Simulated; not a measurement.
# Sc2Si2O7 (C2/m):V_O (site 1), thermodynamic levels from a 88-atom cell

Charge states of V_O (site 1) in Sc2Si2O7 (C2/m), set against the band edges. Model: a cell of 88 host atoms with 1 O taken out.

Method: place-levels on PBEsol runs: charge-transition levels and formation energies with image-charge correction and potential alignment at the atomic sites.

### Step 1. The structure

The cell holds 87 atoms: 16 Sc, 16 Si and 55 O. Cell: a = 10.679 Å, b = 10.679 Å, c = 9.390 Å, α = 97.6°, β = 97.6°, γ = 105.3°. It derives from Sc2Si2O7 (space group C2/m). Nearest the centre at fractional (0.539, 0.698, 0.606): Si80 at 1.64 Å, Sc35 at 2.07 Å, Sc78 at 2.17 Å, O27 at 2.56 Å, O85 at 2.63 Å, O86 at 2.69 Å, O83 at 2.70 Å, O87 at 2.74 Å.

Structure file:

```xyz
87
Lattice="6.4794 -8.4892 -0.0015 6.4794 8.4892 -0.0015 -2.0569 0.0000 9.1623" Properties=species:S:1:pos:R:3 pbc="T T T"
Sc    3.2397    1.6168   -0.0007
Sc    3.2397   -1.6168   -0.0007
Si    1.0461    0.0000    1.8655
Si    4.4048    0.0000    2.7142
O     4.1369   -1.3483    3.6095
O     1.3140   -1.3483    0.9702
O     1.3140    1.3483    0.9702
O     4.1369    1.3483    3.6095
O    -0.5142    0.0000    2.2906
O     3.6212    0.0000    1.2753
O     1.8298    0.0000    3.3044
Sc    2.2112    1.6168    4.5804
Sc    2.2112   -1.6168    4.5804
Si    0.0176    0.0000    6.4466
Si    3.3764    0.0000    7.2953
O     3.1085   -1.3483    8.1906
O     0.2855   -1.3483    5.5514
O     0.2855    1.3483    5.5514
O     3.1085    1.3483    8.1906
O    -1.5427    0.0000    6.8717
O     2.5927    0.0000    5.8564
O     0.8013    0.0000    7.8855
Sc    6.4794    5.8614   -0.0015
Sc    6.4794    2.6279   -0.0015
Si    4.2858    4.2446    1.8647
Si    7.6445    4.2446    2.7135
O     7.3766    2.8964    3.6087
O     4.5537    2.8964    0.9695
O     4.5537    5.5929    0.9695
O     7.3766    5.5929    3.6087
O     2.7255    4.2446    2.2898
O     6.8609    4.2446    1.2745
O     5.0695    4.2446    3.3036
Sc    5.4509    5.8614    4.5797
Sc    5.4509    2.6279    4.5797
Si    3.2573    4.2446    6.4459
Si    6.6161    4.2446    7.2946
O     6.3482    2.8964    8.1899
O     3.5252    2.8964    5.5506
O     3.5252    5.5929    5.5506
O     6.3482    5.5929    8.1899
O     1.6970    4.2446    6.8710
O     5.8324    4.2446    5.8557
O     4.0410    4.2446    7.8848
Sc    6.4794   -2.6279   -0.0015
Sc    6.4794   -5.8614   -0.0015
Si    4.2858   -4.2446    1.8647
Si    7.6445   -4.2446    2.7135
O     7.3766   -5.5929    3.6087
O     4.5537   -5.5929    0.9695
O     4.5537   -2.8964    0.9695
O     7.3766   -2.8964    3.6087
O     2.7255   -4.2446    2.2898
O     6.8609   -4.2446    1.2745
O     5.0695   -4.2446    3.3036
Sc    5.4509   -2.6279    4.5797
Sc    5.4509   -5.8614    4.5797
Si    3.2573   -4.2446    6.4459
Si    6.6161   -4.2446    7.2946
O     6.3482   -5.5929    8.1899
O     3.5252   -5.5929    5.5506
O     3.5252   -2.8964    5.5506
O     6.3482   -2.8964    8.1899
O     1.6970   -4.2446    6.8710
O     5.8324   -4.2446    5.8557
O     4.0410   -4.2446    7.8848
Sc    9.7191    1.6168   -0.0022
Sc    9.7191   -1.6168   -0.0022
Si    7.5255    0.0000    1.8640
Si   10.8842    0.0000    2.7127
O    10.6164   -1.3483    3.6080
O     7.7934   -1.3483    0.9687
O     7.7934    1.3483    0.9687
O    10.6164    1.3483    3.6080
O     5.9652    0.0000    2.2891
O    10.1006    0.0000    1.2738
O     8.3092    0.0000    3.3029
Sc    8.6906    1.6168    4.5789
Sc    8.6906   -1.6168    4.5789
Si    6.4970    0.0000    6.4451
Si    9.8558    0.0000    7.2939
O     9.5879   -1.3483    8.1891
O     6.7649   -1.3483    5.5499
O     9.5879    1.3483    8.1891
O     4.9367    0.0000    6.8702
O     9.0721    0.0000    5.8550
O     7.2807    0.0000    7.8841
```

The host's dielectric constants go in as inputs: principal values (3.42, 3.63, 3.74) for the electrons alone, principal values (9.15, 10.01, 12.25) with the ions, computed on the host (DFPT, PBEsol).

The cell's shortest repeat is 9.4 Å.

### Step 2. The runs of each charge state

Levels follow from differences of total energies between charge states, each relaxed by itself.

Each atom starts 0.03 Å or so off its site in a random direction. Forces are taken at the zone centre alone. The cell holds 1 electron more than the neutral one, with a uniform background that keeps it neutral on the whole. The electron count is odd, so at least one spin is unpaired; this run locks the moment at 1 μB.

One of the inputs; charge, spin and start change from state to state.

qm1_M1.relax/input.yaml reads:

```yaml
crystal:
  lattice:
    - [3.23970323, -4.24461095, -0.00073811]
    - [3.23970323, 4.24461095, -0.00073811]
    - [-1.02847496, 0.0, 4.58114321]
  atoms:
    - { symbol: Sc, position: [0.30955155, 0.69044845, 0.0] }
    - { symbol: Sc, position: [0.69044845, 0.30955155, 0.0] }
    - { symbol: Si, position: [0.22609823, 0.22609823, 0.40727972] }
    - { symbol: Si, position: [0.77390177, 0.77390177, 0.59272028] }
    - { symbol: O, position: [0.92239683, 0.60475754, 0.78813992] }
    - { symbol: O, position: [0.39524246, 0.07760317, 0.21186008] }
    - { symbol: O, position: [0.07760317, 0.39524246, 0.21186008] }
    - { symbol: O, position: [0.60475754, 0.92239683, 0.78813992] }
    - { symbol: O, position: [0.0, 0.0, 0.5] }
    - { symbol: O, position: [0.60309076, 0.60309076, 0.27857104] }
    - { symbol: O, position: [0.39690924, 0.39690924, 0.72142896] }
  supercell: [2, 2, 2]
  defects: [{ vacancy: 83 }]
total_charge: -1
basis:
  ecutwfc: 420
  xc_grid: 2
hamiltonian:
  xc: pbesol
kpoints:
  mp_grid: { grid: [1, 1, 1] }
magnetization:
  spin_polarized: true
  initial_magnetization: 1
  spin_locking: { lock_magnetization: hard }
scf:
  occupations: { method: fixed }
  max_iter: 100
output:
  forces: true
  charged_corrections:
    epsilon: [[3.73, 0.0, 0.05], [0.0, 3.63, 0.0], [0.05, 0.0, 3.43]]
    static_epsilon: [[12.14, 0.0, -0.56], [0.0, 10.01, 0.0], [-0.56, 0.0, 9.26]]
relax:
  f_tol: 0.02
  max_steps: 80
  random_displacement: { amplitude: 0.03, seed: 1103 }
checkpoint:
  write: "../qm1_M1.relax.run"
  compress: false
  write_wavefunctions: true
  write_every: 100000
```

Command:

```sh
dft run input.yaml --threads 4 --pin off --max-ram 6594MiB --backend cpu --events-out ev --progress --plain --runs-dir out
```

The run of this state that the levels use, under PBEsol:

qm1_M1.point/input.yaml reads:

```yaml
crystal:
  checkpoint: "../qm1_M1.relax.run"
  host: checkpoint
total_charge: -1
basis:
  ecutwfc: 420
  xc_grid: 2
hamiltonian:
  xc: pbesol
kpoints:
  mp_grid: { grid: [1, 1, 1] }
magnetization:
  spin_polarized: true
  initial_magnetization: 1
  spin_locking: { lock_magnetization: hard }
scf:
  occupations: { method: fermi_dirac, width: 0.01 }
  max_iter: 100
output:
  forces: true
  eigenvalues: true
  charged_corrections:
    epsilon: [[3.73, 0.0, 0.05], [0.0, 3.63, 0.0], [0.05, 0.0, 3.43]]
    static_epsilon: [[12.14, 0.0, -0.56], [0.0, 10.01, 0.0], [-0.56, 0.0, 9.26]]
    defect_position: [0.53924, 0.696638, 0.606704]
  eigenstates: { localisation: true }
  populations: true
  efg: {}
checkpoint:
  read: "../qm1_M1.relax.run"
  write: "../qm1_M1.point.run"
  compress: false
  write_wavefunctions: false
  write_every: 100000
```

Relaxations under PBEsol at the zone centre alone; times on 4 threads of Arm Neoverse V2, shared host:

```csv
charge,moment (μB),occupations,outcome,steps,largest displacement against the far atoms (Å),time
−1,1,fixed,converged,7,0.24,2.2 min
0,0,fixed,converged,7,0.24,55 s
+1,1,fixed,converged,6,0.25,93 s
+2,0,fixed,not converged,-,-,48 s
+2,0,fermi-dirac,converged,11,1.20,96 s
```

Single points under PBEsol at the zone centre alone; times on 4 threads of Arm Neoverse V2, shared host:

```csv
charge,moment (μB),occupations,outcome,time
−1,1,fermi-dirac,converged,26 s
0,0,fermi-dirac,converged,12 s
+1,1,fermi-dirac,converged,27 s
+2,0,fermi-dirac,converged,8.9 s
```

Distances (Å) from the ideal centre to the nearest atoms after relaxation with PBEsol:

```csv
charge,moment (μB),1.,2.,3.,4.,5.,6.
−1,1,Si 1.40,Sc 2.09,Sc 2.28,O 2.46,O 2.62,O 2.63
0,0,Si 1.40,Sc 2.10,Sc 2.27,O 2.45,O 2.60,O 2.62
+1,1,Si 1.66,Sc 2.22,Sc 2.39,O 2.41,O 2.50,O 2.55
+2,0,Sc 2.29,O 2.34,Sc 2.43,O 2.57,O 2.76,O 2.78
```

### Step 3. place-levels, PBEsol

A charged cell interacts with its images and the background, and its potential has another zero than the host's. place-levels removes the first by a point-charge model, screened by the static dielectric constant since the ions have relaxed around the charge, and the second by comparing potentials at atoms far from the defect.

The host is a run of the defect-free crystal in the same cutoffs, grids and k-points, so that basis and sampling errors cancel in part in the differences. The host is run in a cell of 11 atoms on a matching mesh. Its band edges are searched through the zone by a band path, so the gap is smaller than, or equal to, that on the mesh. Chemical potentials are energies per atom of O (O2 molecule), run with the same functional and cutoff.

levels.point.yaml reads:

```yaml
host:
  run: host.point.run
states: [qm1_M1.point.run, q0.point.run, qp1_M1.point.run, qp2.point.run]
geometry_from:
  qm1_M1.point.run: qm1_M1.relax.run
  q0.point.run: q0.relax.run
  qp1_M1.point.run: qp1_M1.relax.run
  qp2.point.run: qp2.relax_smeared.run
  host.point.run: host.relax.run
chemical_potentials:
  O:
    energy: -558.282649
    dataset: "<sha256 of the dataset>"
```

Command:

```sh
dft place-levels levels.point.yaml -- --threads 4 --pin off --max-ram 6594MiB
```

Numbers of over 12 decimals in the logs are rounded to 6 here.

The program printed:

```text
[... repeated set-up lines and file paths are left out, and long positions are rounded to six places ...]
(+2/+1) 3.313 eV above the valence edge, 1.109 eV under the conduction edge; not on the lower envelope
(+1/0) 2.013 eV above the valence edge, 2.409 eV under the conduction edge; not on the lower envelope
(0/-1) 4.422 eV above the valence edge (+4.500 eV without the band-filling correction), 0.000 eV under the conduction edge
(+2/0) 2.663 eV above the valence edge, 1.759 eV under the conduction edge: charges between them are lowest nowhere
formation energy of charge +2: +0.655 eV with the Fermi level at the valence edge
formation energy of charge +1: +3.968 eV with the Fermi level at the valence edge
formation energy of charge 0: +5.981 eV with the Fermi level at the valence edge
formation energy of charge -1: +10.403 eV with the Fermi level at the valence edge
  edges by pbesol, gap 4.422 eV; the host is sampled to repeats of 9.39 Å
  the defect's cells are sampled to repeats of 9.39 Å, like sampling
  charge +2: -74728.5737 eV with its correction of +0.366 eV, at epsilon [[12.14, 0, -0.56], [0, 10.01, 0], [-0.56, 0, 9.26]], aligned at sites: -0.2115 eV, mean over 51 atomic sites at or beyond 4.70 Å from the host's site at [0.5388, 0.6976, 0.6059] by the [...]
  charge +1: -74719.1210 eV with its correction of +0.092 eV, at epsilon [[12.14, 0, -0.56], [0, 10.01, 0], [-0.56, 0, 9.26]], aligned at sites: -0.1057 eV, mean over 51 atomic sites at or beyond 4.70 Å from the host's site at [0.5388, 0.6976, 0.6059] by the [...]
  charge 0: +0.000 eV for its dipole among its images, +0.000 omitted
  charge -1: -74700.3283 eV with its correction of +0.185 eV, at epsilon [[12.14, 0, -0.56], [0, 10.01, 0], [-0.56, 0, 9.26]], aligned at sites: +0.0120 eV, mean over 51 atomic sites at or beyond 4.70 Å from the host's site at [0.5388, 0.6976, 0.6059] by the [...]
  of states[3] (qp2.point.run): how wide its charge is, is not read beside other atoms or cores, and a band state would take no correction. [...]
  of states[2] (qp1_M1.point.run): how wide its charge is, is not read beside other atoms or cores, and a band state would take no correction. [...]
  of states[1] (q0.point.run): its only k-point is the zone centre, where a defect's energies can be off by tenths of an eV or more: see "From the zone centre to a mesh" in the quickstart; [...]
  of states[0] (qm1_M1.point.run): how wide its charge is, is not read beside other atoms or cores, and a band state would take no correction. [...]
```

The job ended after 0.24 s (4 threads of Arm Neoverse V2, shared host).

Under PBEsol the gap is 4.42 eV, (+2/+1) 3.31, (+1/0) 2.01, (0/−1) 4.42 (with band filling) eV; the steps are inverted, so the lowest state changes at (+2/0) 2.66 eV.

Levels between the charges placed, in eV above the valence top:

```csv
,gap (eV),(+2/+1),(+1/0),(0/−1)
PBEsol,4.42,3.31,2.01,4.42
```

Corrections by state:

```csv
charge,moment (μB),image terms and alignment (eV),band filling (eV),ε used,"over the lowest of its charge, as the program ranks them, band filling apart (eV)"
+2,0.0,0.366,-,"principal values (9.15, 10.01, 12.25)",0.000
+1,1.0,0.092,-,"principal values (9.15, 10.01, 12.25)",0.000
0,0.0,0.000,-,-,0.000
−1,1.0,0.185,-0.077,"principal values (9.15, 10.01, 12.25)",0.000
```

From the program's caveats on the states, each cut to its opening words:

- charge +2, +1 (1 μB), −1 (1 μB): how wide its charge is, is not read beside other atoms or cores, and a band state would take no correction
- charge +2, +1 (1 μB), 0, −1 (1 μB): its only k-point is the zone centre, where a defect's energies can be off by tenths of an eV or more
- charge +2: the far atoms show a dipole or second moment of the defect's charge, for which the correction takes or leaves out 0.201 eV: further moments aren't read, and [...]
- charge +2: its displacements don't fall off away from the defect: farther atoms stand 0.089 Å off the host's places
- charge +1 (1 μB): its displacements don't fall off away from the defect: farther atoms stand 0.038 Å off the host's places
- charge +1 (1 μB), −1 (1 μB): flagged: stability check not made
- charge 0: its displacements don't fall off away from the defect: farther atoms stand 0.015 Å off the host's places
- charge −1 (1 μB): a band-filling correction moves a carrier to the host's band edge, which changes its energy by -0.077 eV
- charge −1 (1 μB): its displacements don't fall off away from the defect: farther atoms stand 0.016 Å off the host's places

Chemical potentials of the elements' reference phases, run alike. Formation energies (elemental references), with the Fermi level at the valence top and at the conduction bottom (gap 4.42 eV):

```csv
charge,at valence top (eV),at conduction bottom (eV),correction included (eV)
+2,0.66,9.50,0.37
+1,3.97,8.39,0.09
0,5.98,5.98,0.00
−1,10.40,5.98,0.11
```

```tsv
Fermi level (eV)	lowest formation energy (eV)
0.00	0.66
0.40	1.46
0.80	2.26
1.21	3.07
1.61	3.87
2.01	4.67
2.41	5.48
2.82	5.98
3.22	5.98
3.62	5.98
4.02	5.98
4.42	5.98
```

### Step 4. place-levels, r2SCAN

r2SCAN on the same structure is run to see how far the result rests on the functional, though not on the errors that semilocal functionals share.

qm1_M1.r2scan/input.yaml, as its differences from qm1_M1.point/input.yaml of step 2:

```diff
@@ -5,6 +5,6 @@
 basis:
-  ecutwfc: 420
+  ecutwfc: 500
   xc_grid: 2
 hamiltonian:
-  xc: pbesol
+  xc: r2scan
 kpoints:
@@ -29,4 +29,3 @@
 checkpoint:
-  read: "../qm1_M1.relax.run"
-  write: "../qm1_M1.point.run"
+  write: "../qm1_M1.r2scan.run"
   compress: false
```

Elapsed: 99 s, on 4 threads; peak memory 3.1 GiB; 6.5 min of CPU time.

levels.r2scan.yaml reads:

```yaml
host:
  run: host.r2scan.run
states: [qm1_M1.r2scan.run, q0.r2scan.run, qp1_M1.r2scan.run, qp2.r2scan.run]
geometry_from:
  qm1_M1.r2scan.run: qm1_M1.relax.run
  q0.r2scan.run: q0.relax.run
  qp1_M1.r2scan.run: qp1_M1.relax.run
  qp2.r2scan.run: qp2.relax_smeared.run
  host.r2scan.run: host.relax.run
chemical_potentials:
  O:
    energy: -565.983079
    dataset: "<sha256 of the dataset>"
```

Command:

```sh
dft place-levels levels.r2scan.yaml -- --threads 4 --pin off --max-ram 6594MiB
```

The program printed:

```text
[...]
formation energy of charge +2: +0.462 eV with the Fermi level at the valence edge
formation energy of charge +1: +3.963 eV with the Fermi level at the valence edge
formation energy of charge 0: +6.395 eV with the Fermi level at the valence edge
formation energy of charge -1: +11.406 eV with the Fermi level at the valence edge
  edges by r2scan, gap 5.012 eV; the host is sampled to repeats of 9.39 Å
[... the lines on each state left out ...]
```

The job ended after 0.26 s (4 threads).

Under r2SCAN the gap is 5.01 eV, (+2/+1) 3.50, (+1/0) 2.43, (0/−1) 5.01 (with band filling) eV; the steps are inverted, so the lowest state changes at (+2/0) 2.97 eV; the stage before (PBEsol) gave a gap of 4.42 eV and levels within 0.59 eV of these.

### Step 5. Another choice

In this try the input is made faulty on purpose, to show what that does.

A choice is tested by changing it alone.

levels.try0.yaml is levels.point.yaml with these lines changed:

```diff
+epsilon:
+  - [3.73, 0.0, 0.05]
+  - [0.0, 3.63, 0.0]
+  - [0.05, 0.0, 3.43]
+static_epsilon:
+  - [3.73, 0.0, 0.05]
+  - [0.0, 3.63, 0.0]
+  - [0.05, 0.0, 3.43]
```

Command:

```sh
dft place-levels levels.try0.yaml -- --threads 4 --pin off --max-ram 6594MiB
```

The program printed:

```text
[...]
formation energy of charge +2: +1.657 eV with the Fermi level at the valence edge
formation energy of charge +1: +4.218 eV with the Fermi level at the valence edge
formation energy of charge 0: +5.981 eV with the Fermi level at the valence edge
formation energy of charge -1: +10.403 eV with the Fermi level at the valence edge
  edges by pbesol, gap 4.422 eV; the host is sampled to repeats of 9.39 Å
[... the lines on each state left out ...]
```

Wall time 0.23 s (4 threads of Arm Neoverse V2, shared host).

The change: the electronic dielectric constant for relaxed ions.

Levels in eV above the valence top; the changed ones are not the defect's:

```csv
,gap (eV),(+2/+1),(+1/0),(0/−1)
changed,4.42,2.56,1.76,4.42
as set up,4.42,3.31,2.01,4.42
```

The largest shift is 0.75 eV, band-filling terms included.

### Step 6. The ladder

Levels between neighbouring charges, in eV above each run's own valence top:

```csv
,gap (eV),(+2/+1),(+1/0),(0/−1),CPU time a state at this stage (restarts are quicker than cold starts)
"PBEsol, zone centre alone",4.42,3.31,2.01,4.42,70 s
"r2SCAN on PBEsol structures, zone centre alone",5.01,3.50,2.43,5.01,3.8 min
```

### Step 7. What came out

```json
{
  "gap of the host": "4.42 eV (PBEsol)",
  "level (plus 2/plus 1)": "3.31 eV above the valence top, not a change between lowest states",
  "level (plus 1/0)": "2.01 eV above the valence top, not a change between lowest states",
  "level (0/minus 1)": "4.42 eV above the valence top, at the conduction bottom (4.50 eV above the valence top without the band-filling term)",
  "level (plus 2/0)": "2.66 eV above the valence top",
  "lowest of the charges placed, just above the valence top (0.02 eV)": "+2",
  "lowest of the charges placed, just below the conduction bottom (0.02 eV)": "0",
  "lowest formation energy at mid-gap of the charges run, elemental references": "5.08 eV"
}
```

What this shows: Of the charges placed (−1, 0, +1 and +2), the lowest changes at 2.66 eV (+2/0) above the valence top, in a gap of 4.42 eV. (+2/0) passes over charge +1, which lies 0.65 eV above the two there; a lower structure or spin state of it, if missed, would change that. Charges above +2 were not placed, so these runs say nothing of levels that involve them. States placed: +2 at 0 μB; +1 at 1 μB; 0 at 0 μB; −1 at 1 μB. Other spin states or structures, where not listed, weren't placed. The program finds carriers beyond a band edge of the host and adds a band-filling term at charge −1 (-0.08 eV); steps to such a charge show no bound level, and a defect level inside a band would be read the same way. Keep in mind: sampling at the zone centre alone can move energies of charged and open-shell states by tenths of an eV or more in cells of this size; PBEsol makes the gap too small and tends to spread out bound carriers; where a gas molecule sets a chemical potential or the host's formation energy, its binding is uncorrected.

[Logs are printed without paths, hosts, clocks, repeated set-up lines and the standing remarks that a program may print on its own settings, such as how far it seeks lower states.]

[Hosts, paths, dates, database ids (printed as entryN), source tags and the programs' standing remarks are cut or masked in the printed files.]

[Where a table of states has a column of steps, it counts the stored structures, which are thinned; the runs took as many ionic steps or more.]

[A defect's name tells the site on which it was built; relaxed atoms can leave that site.]

[For some hosts the program warned that the k-mesh of the response run may be too coarse for force constants and the static dielectric constant; such warnings are not shown here.]
